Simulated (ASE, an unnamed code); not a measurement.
## How settings change the result for ThSb (Fm-3m) (64 atoms)

One fixed geometry of ThSb (Fm-3m) (64 atoms) is solved on a ladder of settings. A setting counts as converged where the r.m.s. difference of forces stays under 1 % of the r.m.s. force.

Main program and level: unnamed code; Kohn-Sham DFT, PBE, norm-conserving pseudopotentials, plane waves.

**1. The starting structure**

The cell holds 64 atoms: 32 Th and 32 Sb. Cell: a = 12.636 Å, b = 12.636 Å, c = 12.636 Å, α = 90.0°, β = 90.0°, γ = 90.0°. It derives from ThSb (Fm-3m), repeated 2×2×2. ThSb, space group Fm-3m, structure from the Crystallography Open Database, 2 x 2 x 2 conventional cells; every coordinate displaced by a Gaussian of 0.04 Å.

Limits known from the start: The Brillouin zone is sampled at Γ only, in a cell whose shortest periodic width is 13 Å. No spin–orbit coupling is included, so levels derived from the heavy atoms are approximate.

**2. Plane-wave single point**

The first run fixes the reference, at a cutoff of 1088.46 eV.

Input file input.yaml:

```yaml
crystal:
  lattice:
    - [12.636, 0.0, 0.0]
    - [0.0, 12.636, 0.0]
    - [0.0, 0.0, 12.636]
  atoms:
    - { symbol: Th, position: [0.00109, 0.99947, 0.9996] }
    - { symbol: Th, position: [0.00334, 0.2511, 0.24775] }
    - { symbol: Th, position: [0.25088, 0.99931, 0.25338] }
    - { symbol: Th, position: [0.25033, 0.24839, 0.99756] }
    - { symbol: Sb, position: [0.24213, 0.0043, 0.99728] }
    - { symbol: Sb, position: [0.99735, 0.24698, 0.00241] }
    - { symbol: Sb, position: [0.00255, 0.00109, 0.24791] }
    - { symbol: Sb, position: [0.24604, 0.25389, 0.24743] }
    - { symbol: Th, position: [0.99924, 0.00283, 0.49931] }
    - { symbol: Th, position: [0.99518, 0.25005, 0.7465] }
    - { symbol: Th, position: [0.24904, 0.9981, 0.75105] }
    - { symbol: Th, position: [0.25346, 0.25026, 0.50756] }
    - { symbol: Sb, position: [0.24873, 0.99846, 0.49243] }
    - { symbol: Sb, position: [0.0022, 0.24987, 0.50017] }
    - { symbol: Sb, position: [0.99439, 0.9976, 0.75055] }
    - { symbol: Sb, position: [0.24816, 0.2515, 0.75407] }
    - { symbol: Th, position: [1.0e-05, 0.50303, 0.00049] }
    - { symbol: Th, position: [0.00318, 0.75069, 0.25138] }
    - { symbol: Th, position: [0.24839, 0.49804, 0.24829] }
    - { symbol: Th, position: [0.2518, 0.7475, 0.994] }
    - { symbol: Sb, position: [0.24526, 0.49717, 0.00035] }
    - { symbol: Sb, position: [0.99869, 0.75146, 0.00073] }
    - { symbol: Sb, position: [0.99937, 0.50102, 0.24555] }
    - { symbol: Sb, position: [0.24848, 0.74929, 0.24642] }
    - { symbol: Th, position: [0.99944, 0.49834, 0.49972] }
    - { symbol: Th, position: [0.99538, 0.74654, 0.75169] }
    - { symbol: Th, position: [0.25167, 0.49826, 0.74723] }
    - { symbol: Th, position: [0.25694, 0.75319, 0.49789] }
    - { symbol: Sb, position: [0.24875, 0.49398, 0.50101] }
    - { symbol: Sb, position: [0.99828, 0.74722, 0.50163] }
    - { symbol: Sb, position: [0.00192, 0.49846, 0.74887] }
    - { symbol: Sb, position: [0.2486, 0.74878, 0.74713] }
    - { symbol: Th, position: [0.49889, 0.9987, 0.00093] }
    - { symbol: Th, position: [0.49971, 0.24728, 0.24888] }
    - { symbol: Th, position: [0.74677, 0.00419, 0.251] }
    - { symbol: Th, position: [0.75278, 0.25725, 0.99779] }
    - { symbol: Sb, position: [0.75078, 0.00023, 0.00087] }
    - { symbol: Sb, position: [0.50109, 0.25176, 0.0004] }
    - { symbol: Sb, position: [0.49442, 0.99851, 0.2494] }
    - { symbol: Sb, position: [0.75167, 0.24958, 0.25188] }
    - { symbol: Th, position: [0.50231, 0.0061, 0.49442] }
    - { symbol: Th, position: [0.49806, 0.24242, 0.75464] }
    - { symbol: Th, position: [0.75123, 0.99154, 0.7514] }
    - { symbol: Th, position: [0.75099, 0.25135, 0.49549] }
    - { symbol: Sb, position: [0.74684, 0.99903, 0.50228] }
    - { symbol: Sb, position: [0.50447, 0.24261, 0.49464] }
    - { symbol: Sb, position: [0.49855, 0.00073, 0.75427] }
    - { symbol: Sb, position: [0.74713, 0.25086, 0.75057] }
    - { symbol: Th, position: [0.50541, 0.50022, 0.99937] }
    - { symbol: Th, position: [0.49357, 0.75278, 0.25882] }
    - { symbol: Th, position: [0.74849, 0.50231, 0.25076] }
    - { symbol: Th, position: [0.74612, 0.75132, 0.00203] }
    - { symbol: Sb, position: [0.7455, 0.49983, 0.99886] }
    - { symbol: Sb, position: [0.49147, 0.74746, 0.99438] }
    - { symbol: Sb, position: [0.50615, 0.5, 0.25285] }
    - { symbol: Sb, position: [0.74702, 0.74563, 0.2544] }
    - { symbol: Th, position: [0.49835, 0.49765, 0.50111] }
    - { symbol: Th, position: [0.50003, 0.74894, 0.74852] }
    - { symbol: Th, position: [0.74844, 0.50106, 0.74714] }
    - { symbol: Th, position: [0.75087, 0.74863, 0.49574] }
    - { symbol: Sb, position: [0.74796, 0.50139, 0.50056] }
    - { symbol: Sb, position: [0.5032, 0.74857, 0.49948] }
    - { symbol: Sb, position: [0.50101, 0.49338, 0.74851] }
    - { symbol: Sb, position: [0.7479, 0.74951, 0.75126] }
kpoints:
  mp_grid: { grid: [1, 1, 1] }
hamiltonian:
  xc: pbe
  pseudopotentials: { kind: nc, accuracy: standard }
scf:
  occupations: { method: fermi_dirac, width: 0.05 }
output:
  forces: true
  stress: true
  populations: true
  dos:
    method: { smearing: { sigma: 0.15 } }
    de: 0.1
    projected: { site_lists: { Sb: [Sb], Th: [Th] } }
  eigenvalues: true
  write_density: true
  write_potential: true
  volumetric_format: npy
```

Launch:

```
> dft run input.yaml --threads 4 --pin off --max-ram 15872MiB --backend cpu --events-out ev --progress --plain --runs-dir out
```

Numbers of over 12 decimals in the logs are rounded to 6 here.

The log of the run:

```text
Th: projections on atomic orbitals take those of the free atom [Xe 4f14] 5d10 5f0 6s2 6p6 6d2 7s2, of charge +0.00 (hamiltonian.pseudopotentials.projection_atoms)
Engine: dft, aarch64-unknown-linux-gnu
Pseudopotentials: kind: nc
Pseudopotential: Th, nc, valence charge 22, recommended cutoff 950 eV (normal), Th.nc.paw
Pseudopotential: Sb, nc, valence charge 15, recommended cutoff 1088.45545 eV (normal), Sb.nc.paw (PseudoDojo's, or run here from an input of PseudoDojo's; its table is named by hamiltonian.pseudopotentials.accuracy)
[... 5 lines on functional and potentials left out ...]
Crystal: 64 atoms, lattice volume = 2017.571 Å³
Basis set: ecut = 1088.45545 eV, 164415 PW (Γ), exchange–correlation on 288×288×288 points (8 copies of the dense FFT grid, shifted against one another)
Bands: 711, of which v1, the nominal top of the filled ones, is band 592 counted from 1 (591 counted from 0)
Symmetry: 1 space group operations
Space group: P1 (ITA 1), of the structure as read, at distance tolerance 1.3e-4 Å
k-points: 1
[... 2 lines on functional and potentials left out ...]
Initial density: superposition of atomic densities (chi_scale 0.1, normalization cell, long waves kept (reshape's long-wave potential 0.02 eV rms))
Initial wavefunctions: pseudopotential atomic-orbital guess
Functional: x = pbe(κ = 0.804, μ = 0.219515), c = pbe(β = 0.066725)
SCF iter   1: F=—  HF=-230301.519923 eV  |F-HF|=—  |Δ(HF+E_count)|=         —  Δρ=4.77e-2  dr2=7.18e1  ethr=3.10e-3  ⟨swp⟩=8.0  Hψ=2719  notcnv=0
preconditioner: auto → Resta (q_TF=auto, 2.496 Å⁻¹)  ε∞=11.6  [insulator: Δε(μ)=0.152 eV  Ē_g=4.318 eV  σ=0.050 eV  W_gap=0.52  n_scr=514 (ndim 8)  ℏωp=14.0 eV  f_vac=0.000  D(μ)=132.87/eV (n_scr^D=1364)  ε∞_Penn≈11.6]
SCF iter   2: F=—  HF=-230283.298411 eV  |F-HF|=—  |Δ(HF+E_count)|=    1.82e1  Δρ=1.95e-2  dr2=1.17e1  ethr=3.10e-3  ⟨swp⟩=9.0  Hψ=1998  notcnv=0
SCF iter   3: F=—  HF=-230281.117981 eV  |F-HF|=—  |Δ(HF+E_count)|=    2.18e0  Δρ=1.11e-2  dr2=1.55e1  ethr=9.86e-4  ⟨swp⟩=9.0  Hψ=2627  notcnv=0
SCF iter   4: F=—  HF=-230280.466995 eV  |F-HF|=—  |Δ(HF+E_count)|=   6.51e-1  Δρ=4.89e-3  dr2=4.76e-1  ethr=9.86e-4  ⟨swp⟩=8.0  Hψ=2000  notcnv=0
SCF iter   5: F=—  HF=-230280.475195 eV  |F-HF|=—  |Δ(HF+E_count)|=   8.20e-3  Δρ=2.67e-3  dr2=3.35e-1  ethr=4.02e-5  ⟨swp⟩=9.0  Hψ=1982  notcnv=0
SCF iter   6: F=—  HF=-230280.463722 eV  |F-HF|=—  |Δ(HF+E_count)|=   1.15e-2  Δρ=1.13e-3  dr2=1.01e-1  ethr=2.83e-5  ⟨swp⟩=6.0  Hψ=933  notcnv=0
SCF iter   7: F=—  HF=-230280.458986 eV  |F-HF|=—  |Δ(HF+E_count)|=   4.74e-3  Δρ=5.98e-4  dr2=4.69e-2  ethr=8.54e-6  ⟨swp⟩=4.0  Hψ=1067  notcnv=0
SCF iter   8: F=—  HF=-230280.456560 eV  |F-HF|=—  |Δ(HF+E_count)|=   2.43e-3  Δρ=1.69e-4  dr2=1.59e-3  ethr=3.96e-6  ⟨swp⟩=4.0  Hψ=929  notcnv=0
SCF iter   9: F=—  HF=-230280.457103 eV  |F-HF|=—  |Δ(HF+E_count)|=   5.43e-4  Δρ=9.36e-5  dr2=6.07e-4  ethr=1.35e-7  ⟨swp⟩=4.0  Hψ=1414  notcnv=0
SCF iter  10: F=—  HF=-230280.456483 eV  |F-HF|=—  |Δ(HF+E_count)|=   6.20e-4  Δρ=4.34e-5  dr2=1.22e-4  ethr=5.12e-8  ⟨swp⟩=4.0  Hψ=842  notcnv=0
SCF iter  11: F=—  HF=-230280.456550 eV  |F-HF|=—  |Δ(HF+E_count)|=   6.76e-5  Δρ=3.08e-5  dr2=1.09e-4  ethr=1.03e-8  ⟨swp⟩=5.0  Hψ=1296  notcnv=0
SCF iter  12: F=—  HF=-230280.456764 eV  |F-HF|=—  |Δ(HF+E_count)|=   2.14e-4  Δρ=1.20e-5  dr2=1.43e-5  ethr=9.21e-9  ⟨swp⟩=2.0  Hψ=775  notcnv=0
SCF iter  13: F=—  HF=-230280.465177 eV  |F-HF|=—  |Δ(HF+E_count)|=   8.41e-3  Δρ=6.17e-6  dr2=1.51e-6  ethr=1.21e-9  ⟨swp⟩=4.0  Hψ=1425  notcnv=0
SCF iter  14: F=—  HF=-230280.465177 eV  |F-HF|=—  |Δ(HF+E_count)|=   2.05e-8  Δρ=3.01e-6  dr2=9.63e-7  ethr=1.27e-10  ⟨swp⟩=5.0  Hψ=1574  notcnv=0
SCF iter  15: F=—  HF=-230280.465177 eV  |F-HF|=—  |Δ(HF+E_count)|=   5.65e-9  Δρ=1.94e-6  dr2=2.40e-7  ethr=8.14e-11  ⟨swp⟩=2.0  Hψ=839  notcnv=0
SCF iter  16: F=-230280.465177 eV  HF=-230280.465177 eV  |F-HF|=1.13e-8  |Δ(HF+E_count)|=   2.30e-8  Δρ=7.49e-7  dr2=2.29e-8  ethr=8.45e-12  ⟨swp⟩=48.0  Hψ=12069  notcnv=0
SCF 1 converged in 16 iterations: F = -230280.465177 eV  dr2 = 2.29e-8
SCF converged after 16 iterations
Free energy (F): -230280.465177 eV
Harris-Foulkes:  -230280.465177 eV  (|F-HF|=1.13e-8)
Internal energy: -230279.624490 eV  (E = F + TS)
E sigma→0 (E₀):  -230280.044834 eV
Entropy (-TS):   -0.840687 eV (-13.136 meV/atom)
Fermi energy:    15.350906 eV
--- Per-component energies (eV) ---
  E_band       = -25800.043638
  E_kinetic    = 100169.037465
  E_local      = -148832.351807  (includes V_loc(G=0)·N_el)
  E_nonlocal   = -54282.129729
  E_hartree    = 52819.435835
  E_xc         = -35475.986538
  E_vxc        = -28493.451114  (∫ρ·V_xc dr)
  E_ewald      = -144677.629717
  E_smearing   = -0.840687  (= −TS)
  E_closure    = -0.000000  (closes the sum)
  Σ components = -230280.465177   (vs F -230280.465177, Δ=0.00e0)
--- Forces (eV/Å), atoms counted from 1 ---
  atom   1  Th    -0.52797471    -0.10885929    -0.05556911
  atom   2  Th    -0.47102689     0.00153500     0.35716022
  atom   3  Th    -0.18613911     0.16518859    -0.79980913
  atom   4  Th    -0.08345856     0.21273381     0.23848254
  atom   5  Sb     0.78989530    -0.56265552     0.34500125
  atom   6  Sb     0.40286852     0.33873612    -0.44235859
  atom   7  Sb    -0.33961196    -0.01966427     0.16732262
  atom   8  Sb     0.56441335    -0.45802991     0.36498567
  atom   9  Th    -0.16104723    -0.33927824     0.02147324
  atom  10  Th     0.22667271    -0.12828663     0.35586516
  atom  11  Th    -0.19796181     0.19071966    -0.52035579
  atom  12  Th    -0.04833973    -0.44362828    -0.44636949
  atom  13  Sb     0.12236217     0.26025536     0.95184273
  atom  14  Sb     0.02773575     0.07012363    -0.22028436
[...]
atom  63  Sb    -0.07845919     0.22218505     0.16624733
  atom  64  Sb     0.00676468    -0.30675952    -0.18009050
  max |Σ_I F_I| component: 1.24e-5 eV/Å
--- Stress (GPa, compression-positive) ---
        2.544868      -0.003232       0.003652
       -0.003232       2.528459       0.006109
        0.003652       0.006109       2.558945
  P = ⅓ Tr σ = 2.5441 GPa (25.441 kbar)
--- Band table (eV) ---
  k-point 0: bands = ["-69.6436", "-69.6399", "-69.6370", "-69.6368", [... 695 levels ...], "16.3814", "16.3822", "16.3836", "16.3847", "16.3855", "16.3865", "16.4609", "16.4623", "16.4631", "16.4636", "16.4644", "16.4659"]
--- Löwdin populations: 64 sites ---
  site symbol       q [e]
     0     Th     21.9271
     1     Th     21.9162
     2     Th     21.9302
[...]
63     Sb     15.0276
  spilling = 0.001259 (of n_electrons = 1184.000000)
```

It took 9.5 min on 4 threads of Arm Neoverse V2, shared host; peak memory 11 GiB.

In the SCF lines HF is the Harris–Foulkes energy and dr2 the Hartree energy of the density residual, in eV; the loop may stop once dr2 is under the threshold and the program's other checks hold. Hψ counts applications of the Hamiltonian.

The run gave:

```yaml
free_energy: -230280.4652 eV
free_energy_per_atom: -3598.1323 eV/atom
scf_cycles: 16
pressure: 2.544 GPa
r_m_s_force_component: 0.3536 eV/Å
longest_force: 1.266 eV/Å
fermi_energy: 15.35 eV
levels_partly_filled_by_over_2_per_cent: 13
spilling_of_the_projection: 0.001259
```

The r.m.s. force component of 0.35 eV/Å and the pressure of 2.5 GPa set the scale for the differences below.

**3. Cutoff 652 eV**

The basis is cut, and this run measures the price in accuracy. It goes from 1088.46 to 652 eV.

input.yaml, the sections that differ from step 2:

```yaml
output:
  forces: true
  stress: true
  eigenvalues: true
basis:
  ecutwfc: "652 eV"
# crystal, kpoints, hamiltonian, scf: as in step 2
```

The log of the run:

```text
Warning: basis.ecutwfc = 652 eV is below the records' recommended 1088.45545 eV, and the density's cutoff is lower with it unless basis.ecutrho_ratio is high enough to keep the records' density cutoff: compare with a run at a higher cutoff
[...]
Crystal: 64 atoms, lattice volume = 2017.571 Å³
Basis set: ecut = 652 eV, 76405 PW (Γ), exchange–correlation on 216×216×216 points (8 copies of the dense FFT grid, shifted against one another)
Bands: 711, of which v1, the nominal top of the filled ones, is band 592 counted from 1 (591 counted from 0)
Symmetry: 1 space group operations
[...]
k-points: 1
[...]
SCF iter   1: F=—  HF=-230113.736899 eV  |F-HF|=—  |Δ(HF+E_count)|=         —  Δρ=7.13e-2  dr2=8.47e1  ethr=3.10e-3  ⟨swp⟩=7.0  Hψ=2590  notcnv=0
[...]
SCF iter  11: F=—  HF=-230082.726230 eV  |F-HF|=—  |Δ(HF+E_count)|=   2.10e-7  Δρ=3.16e-6  dr2=1.05e-6  ethr=3.38e-10  ⟨swp⟩=4.0  Hψ=945  notcnv=0
SCF iter  12: F=-230082.726230 eV  HF=-230082.726230 eV  |F-HF|=6.23e-8  |Δ(HF+E_count)|=   1.05e-9  Δρ=1.52e-6  dr2=7.63e-8  ethr=8.45e-12  ⟨swp⟩=25.0  Hψ=5404  notcnv=0
SCF 1 converged in 12 iterations: F = -230082.726230 eV  dr2 = 7.63e-8
SCF converged after 12 iterations
Free energy (F): -230082.726230 eV
[...]
Internal energy: -230081.908747 eV  (E = F + TS)
E sigma→0 (E₀):  -230082.317488 eV
Entropy (-TS):   -0.817483 eV (-12.773 meV/atom)
Fermi energy:    15.443111 eV
[...]
Σ components = -230082.726230   (vs F -230082.726230, Δ=0.00e0)
--- Forces (eV/Å), atoms counted from 1 ---
  atom   1  Th    -0.51019819    -0.11592006    -0.06813330
  atom   2  Th    -0.47665396     0.01100567     0.36416264
  atom   3  Th    -0.14770168     0.15321454    -0.77192825
  atom   4  Th    -0.07684239     0.19954289     0.21310841
[...]
atom  64  Sb     0.00824146    -0.28850826    -0.19072258
  max |Σ_I F_I| component: 2.79e-5 eV/Å
--- Stress (GPa, compression-positive) ---
        2.412767      -0.006831       0.011358
       -0.006831       2.387099       0.010845
        0.011358       0.010845       2.407984
  P = ⅓ Tr σ = 2.4026 GPa (24.026 kbar)
--- Band table (eV) ---
[...]
```

Run time: 2.2 min. Hardware: 4 threads; peak memory 5.5 GiB; 8.8 min of CPU time.

The program notes that the cutoff lies under the one recommended for these potentials.

Forces differ from the reference by 13 meV/Å r.m.s., 3.6 % of their size, over a tolerance of 1 %; the energy by +3090 meV/atom and the pressure by -0.14 GPa.

**4. Cutoff 870 eV**

The basis is cut, and this run measures the price in accuracy. It goes from 1088.46 to 870 eV.

Edit input.yaml of step 3 so:

```diff
@@ -19,2 +19,2 @@
 basis:
-  ecutwfc: "652 eV"
+  ecutwfc: "870 eV"
```

The log of the run:

```text
[...]
Crystal: 64 atoms, lattice volume = 2017.571 Å³
Basis set: ecut = 870 eV, 117617 PW (Γ), exchange–correlation on 250×250×250 points (8 copies of the dense FFT grid, shifted against one another)
Bands: 711, of which v1, the nominal top of the filled ones, is band 592 counted from 1 (591 counted from 0)
Symmetry: 1 space group operations
[...]
k-points: 1
[...]
SCF iter   1: F=—  HF=-230295.473220 eV  |F-HF|=—  |Δ(HF+E_count)|=         —  Δρ=4.76e-2  dr2=7.19e1  ethr=3.10e-3  ⟨swp⟩=8.0  Hψ=2662  notcnv=0
[...]
SCF iter  15: F=—  HF=-230274.094289 eV  |F-HF|=—  |Δ(HF+E_count)|=   1.01e-8  Δρ=1.22e-6  dr2=1.41e-7  ethr=8.45e-12  ⟨swp⟩=27.0  Hψ=3842  notcnv=0
SCF iter  16: F=-230274.094289 eV  HF=-230274.094289 eV  |F-HF|=2.84e-8  |Δ(HF+E_count)|=   6.66e-9  Δρ=5.19e-7  dr2=3.24e-8  ethr=8.45e-12  ⟨swp⟩=7.0  Hψ=2363  notcnv=0
SCF 1 converged in 16 iterations: F = -230274.094289 eV  dr2 = 3.24e-8
SCF converged after 16 iterations
Free energy (F): -230274.094289 eV
[...]
Internal energy: -230273.253902 eV  (E = F + TS)
E sigma→0 (E₀):  -230273.674096 eV
Entropy (-TS):   -0.840387 eV (-13.131 meV/atom)
Fermi energy:    15.352659 eV
[...]
Σ components = -230274.094289   (vs F -230274.094289, Δ=0.00e0)
--- Forces (eV/Å), atoms counted from 1 ---
  atom   1  Th    -0.52787714    -0.10923363    -0.05550613
  atom   2  Th    -0.47071320     0.00161015     0.35703785
  atom   3  Th    -0.18592671     0.16548941    -0.79959884
  atom   4  Th    -0.08362534     0.21275830     0.23808925
[...]
atom  64  Sb     0.00672350    -0.30661679    -0.18018875
  max |Σ_I F_I| component: 1.73e-5 eV/Å
--- Stress (GPa, compression-positive) ---
        2.533735      -0.003136       0.003702
       -0.003136       2.517155       0.006006
        0.003702       0.006006       2.547826
  P = ⅓ Tr σ = 2.5329 GPa (25.329 kbar)
--- Band table (eV) ---
[...]
```

It took 4.1 min on 4 threads; peak memory 8.1 GiB.

Forces differ from the reference by 0.22 meV/Å r.m.s., 0.061 % of their size, well within a tolerance of 1 %; the energy by +100 meV/atom.

**5. Dispersion D3(BJ)**

Semilocal functionals miss long-range dispersion, so a term for it is added. Such a term doesn't depend on the density, so the levels stay.

This step: Kohn-Sham DFT, PBE+D3(BJ), norm-conserving pseudopotentials, plane waves (unnamed code).

Edit input.yaml of step 4 so:

```diff
@@ -12,2 +12,3 @@
   pseudopotentials: { kind: nc, accuracy: standard }
+  dispersion: d3bj
 scf:
@@ -18,3 +19 @@
   eigenvalues: true
-basis:
-  ecutwfc: "870 eV"
```

The log of the run:

```text
[...]
Crystal: 64 atoms, lattice volume = 2017.571 Å³
Basis set: ecut = 1088.45545 eV, 164415 PW (Γ), exchange–correlation on 288×288×288 points (8 copies of the dense FFT grid, shifted against one another)
Bands: 711, of which v1, the nominal top of the filled ones, is band 592 counted from 1 (591 counted from 0)
Symmetry: 1 space group operations
[...]
k-points: 1
[...]
SCF iter   1: F=—  HF=-230333.399733 eV  |F-HF|=—  |Δ(HF+E_count)|=         —  Δρ=4.77e-2  dr2=7.18e1  ethr=3.10e-3  ⟨swp⟩=8.0  Hψ=2719  notcnv=0
[...]
SCF iter  15: F=—  HF=-230312.344987 eV  |F-HF|=—  |Δ(HF+E_count)|=   5.65e-9  Δρ=1.94e-6  dr2=2.40e-7  ethr=8.14e-11  ⟨swp⟩=2.0  Hψ=839  notcnv=0
SCF iter  16: F=-230312.344987 eV  HF=-230312.344987 eV  |F-HF|=1.12e-8  |Δ(HF+E_count)|=   2.19e-8  Δρ=7.49e-7  dr2=2.28e-8  ethr=8.45e-12  ⟨swp⟩=33.0  Hψ=6433  notcnv=0
SCF 1 converged in 16 iterations: F = -230312.344987 eV  dr2 = 2.28e-8
SCF converged after 16 iterations
Free energy (F): -230312.344987 eV
[...]
Internal energy: -230311.504300 eV  (E = F + TS)
E sigma→0 (E₀):  -230311.924643 eV
Entropy (-TS):   -0.840687 eV (-13.136 meV/atom)
Fermi energy:    15.350906 eV
[...]
Σ components = -230312.344987   (vs F -230312.344987, Δ=0.00e0)
--- Forces (eV/Å), atoms counted from 1 ---
  atom   1  Th    -0.52676180    -0.10833276    -0.05496200
  atom   2  Th    -0.47022448     0.00168181     0.35687373
  atom   3  Th    -0.18592892     0.16693898    -0.80106936
  atom   4  Th    -0.08345358     0.21278150     0.23821553
[...]
atom  64  Sb     0.00597114    -0.30821781    -0.18100803
  max |Σ_I F_I| component: 1.69e-5 eV/Å
--- Stress (GPa, compression-positive) ---
       -0.057693      -0.003194       0.003577
       -0.003194      -0.074210       0.006135
        0.003577       0.006135      -0.043648
  P = ⅓ Tr σ = -0.0585 GPa (-0.585 kbar)
--- Band table (eV) ---
[...]
```

Wall time 5.6 min (4 threads); peak memory 11 GiB; 22 min of CPU time.

Forces differ from the reference by 0.86 meV/Å r.m.s., 0.24 % of their size; the pressure by -2.6 GPa.

[end of part 1 of 2]

[Logs are printed without paths, hosts, clocks, repeated set-up lines and the standing remarks that a program may print on its own settings, such as how far it seeks lower states.]

[Hosts, paths, dates, database ids (printed as entryN), source tags and the programs' standing remarks are cut or masked in the printed files.]
